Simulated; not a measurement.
## TaN (P-6m2): energy less the reference against strain, fitted and tested on a withheld row

System: TaN (P-6m2), 1 N and 1 Ta in the cell. From the study “TaN (P-6m2): modes against biaxial strain in the (0001) plane, that of a and b”.

Method: DFT PBEsol, scalar-relativistic, plane waves, PAW; PAW set soft_1. Settings shared by all rows: cutoff 420 eV. Spin-orbit coupling is left out, which can matter for the heavy elements here. The PAW files were made for PBE; the program adapts parts of them to the functional of the run, but their partial waves stay those of PBE, an approximation that was not tested in this session. Only the zone centre was solved, so an instability at another wavevector cannot show here.

Stress is positive in compression; energies are extrapolated to zero smearing, and E0 is that at rest; the edges not held and the atoms are relaxed in each cell; all runs use 18×18×16 k points and Methfessel-Paxton smearing of 0.2 eV.

The table, with one value held back:

| strain (%) | energy less the reference (meV/atom) |
| --- | --- |
| -4 | 96.42 |
| -3 | 53.05 |
| -2 | 23.06 |
| -1 | 5.64 |
| 0 | 0.00 |
| 1 | 5.39 |
| 2 | 21.06 |
| 3 | 46.34 |
| 4 | ? |

**Question.** Choose a law, fit it, and give the withheld energy less the reference (strain = 4 %).

**Law.** Counted from rest, the energy starts with the square of the strain, and a cubic term holds the first anharmonic part. In symbols, E = c2 x² + c3 x³, x in %, with energy less the reference in meV/atom.

**Fit.** Least squares on 7 rows gives c2 = 5.5228 and c3 = -0.12544.

| strain (%) | computed | fit | computed − fit |
| --- | --- | --- | --- |
| -4 | 96.42 | 96.393 | 0.027 |
| -3 | 53.05 | 53.092 | -0.042 |
| -2 | 23.06 | 23.095 | -0.035 |
| -1 | 5.64 | 5.648 | -0.008 |
| 1 | 5.39 | 5.397 | -0.007 |
| 2 | 21.06 | 21.088 | -0.028 |
| 3 | 46.34 | 46.318 | 0.022 |

The cubic term is negative, so stretching costs less than compression of the same size.

**Prediction.** At strain = 4 % the law predicts 80.337 meV/atom. The computed value is 80.51 meV/atom, 0.173 above the prediction. The row lies beyond the fitted rows, so this is an extrapolation. The miss is 6.4 times the rms residual of the fit, 0.027.

Wall times in the study that this comes from, which may hold more runs than are used here (PBEsol, TaN, 2 atoms, cutoff 420 eV), all on 4 threads of Intel Xeon at 2.50GHz (Skylake/Cascade Lake), shared host:

| run | k-mesh | runs | wall time |
| --- | --- | --- | --- |
| cell relaxation | 18×18×14 | 1 | 24 s |
| cell relaxation | 18×18×16 | 9 | 21 s to 1.7 min each |
| DFPT phonons | 18×18×16 | 9 | 50 s to 2.5 min each |

[Hosts, paths, dates, database ids (printed as entryN), source tags and the programs' standing remarks are cut or masked in the printed files.]
